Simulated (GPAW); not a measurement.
```
! title: Quasiparticle gap of NaNbSe2 (P6_3/mmc) in GPAW
! method: DFT, LDA, plane waves, PAW (and 1 further level or step)
! program: GPAW 26.7.0
! settings of one run: cutoff 450 eV, GPAW PAW setups 1.2.1 data release, 3×3×1 k-mesh, nbands 375
! notes: The cell and positions come from the Crystallography Open Database and are kept as given unless a step says otherwise. Limits: no spin-orbit coupling. Bands and cutoff are finite, so the gap is not at the basis limit. The miss can reach some tenths of an eV and take either sign; the mesh is an error of its own. The 3×3×1 mesh is coarse for this cell, which bears on the long-range parts of exchange and screening.
! LDA gap: 0.41 eV, indirect
! G0W0 gap on the mesh: 1.19 eV
! G0W0 gap over the zone (rigid shift): 0.63 eV
! GW settings: 3×3×1 mesh, 169 bands, screening to 60 eV, Godby-Needs plasmon pole
! known limits: not at the basis limit; no spin-orbit coupling; coarse k mesh
CELL_PARAMETERS angstrom
3.47600 0.00000 0.00000
-1.73800 3.01030 0.00000
0.00000 0.00000 15.36600
ATOMIC_POSITIONS crystal
Na 0.00000 0.00000 0.00000
Na 0.00000 0.00000 0.50000
Nb 0.00000 0.00000 0.25000
Nb 0.00000 0.00000 0.75000
Se 0.33333 0.66667 0.14100
Se 0.66667 0.33333 0.64100
Se 0.33333 0.66667 0.35900
Se 0.66667 0.33333 0.85900
```

Measured cost of this study's runs, whether or not they are used above (GPAW, LDA, NaNbSe2, 8 atoms, cutoff 450 eV), on shared hosts:

| run | k-mesh | bands | screening cutoff | frequencies | hardware | wall time |
| --- | --- | --- | --- | --- | --- | --- |
| SCF | 6×6×2 | – | – | – | 4 MPI ranks of Arm Neoverse V2 | 19 s |
| states at fixed density | 3×3×1 | 375 | – | – | 3 MPI ranks of Arm Neoverse V2 | 42 s |
| G0W0 | 3×3×1 | 169 | 60 eV | plasmon pole | 4 MPI ranks of Arm Neoverse V2 | 20 s |

Each time is that of one step. Some steps read the files of earlier runs, which need not all be listed here.

[Paths, hosts, dates, memory and timing lines, banners, echoed tables and standing remarks are left out of the program output.]

[Logs are printed without paths, hosts, clocks, repeated set-up lines and the standing remarks that a program may print on its own settings, such as how far it seeks lower states.]

[Runs of the session that timed out or met a known fault of the program may be left out.]

[Hosts, paths, dates, database ids (printed as entryN), source tags and the programs' standing remarks are cut or masked in the printed files.]
